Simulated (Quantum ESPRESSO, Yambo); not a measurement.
InP (F-43m), treated twice.

The database entry behind the starting cell differs from later determinations by our own check (0.1 to 0.3 % short, probably kX units), so it need not match the best structure at ambient conditions.

The structure is cubic, space group F-43m (No. 216). The conventional cell has a = 5.861 Å, b = 5.861 Å, c = 5.861 Å, α = 90.00°, β = 90.00°, γ = 90.00°. In has 4 P at 2.54 Å nearest. Nearest to P lie 4 In at 2.54 Å. Farther neighbours are not listed.

```
In P
1.0
     0.00000    2.93050    2.93050
     2.93050    0.00000    2.93050
     2.93050    2.93050    0.00000
In P
1 1
Direct
  0.00000 0.00000 0.00000
  0.25000 0.25000 0.25000
```

The cell and positions come from the Crystallography Open Database and are kept as given unless a step says otherwise.

The first (Yambo, G0W0 on PBE, norm-conserving files, 4×4×4 mesh, 255 bands, screening to 231.3 eV, Godby-Needs plasmon pole) moved the gap on the mesh from 0.71 eV to 1.41 eV.

What gap does the second give (Yambo, one-shot COHSEX on PBE, norm-conserving files, 4×4×4 mesh, 255 bands, screening to 231.3 eV, static)?

1.72 eV, that is +0.32 eV from the first. The static limit lacks the factor Z and usually overshoots.

In the one-shot COHSEX run levels were corrected at 1 k point alone, so a gap called «on the mesh» is the least over those, and an edge elsewhere would be missed.

The 4×4×4 mesh is coarse for this cell, which bears on the long-range parts of exchange and screening.

Wall times in the study that this comes from, which may hold more runs than are used here (PBE, InP, 2 atoms, cutoff 80 Ry), all on 8 MPI ranks of Arm Neoverse V2, shared host:

| program | run | k-mesh | bands | wall time |
| --- | --- | --- | --- | --- |
| Quantum ESPRESSO's pw.x | SCF | 6×6×6 | – | 3.2 s |
| Quantum ESPRESSO's pw.x | states at fixed density | 4×4×4 | 606 | 71 s |

Each time is that of one step. Some steps read the files of earlier runs, which need not all be listed here.

[Paths, hosts, dates, memory and timing lines, banners, echoed tables and standing remarks are left out of the program output.]

[Logs are printed without paths, hosts, clocks, repeated set-up lines and the standing remarks that a program may print on its own settings, such as how far it seeks lower states.]

[Runs of the session that timed out or met a known fault of the program may be left out.]

[Hosts, paths, dates, database ids (printed as entryN), source tags and the programs' standing remarks are cut or masked in the printed files.]

[This study's Quantum ESPRESSO runs used version 7.5.]
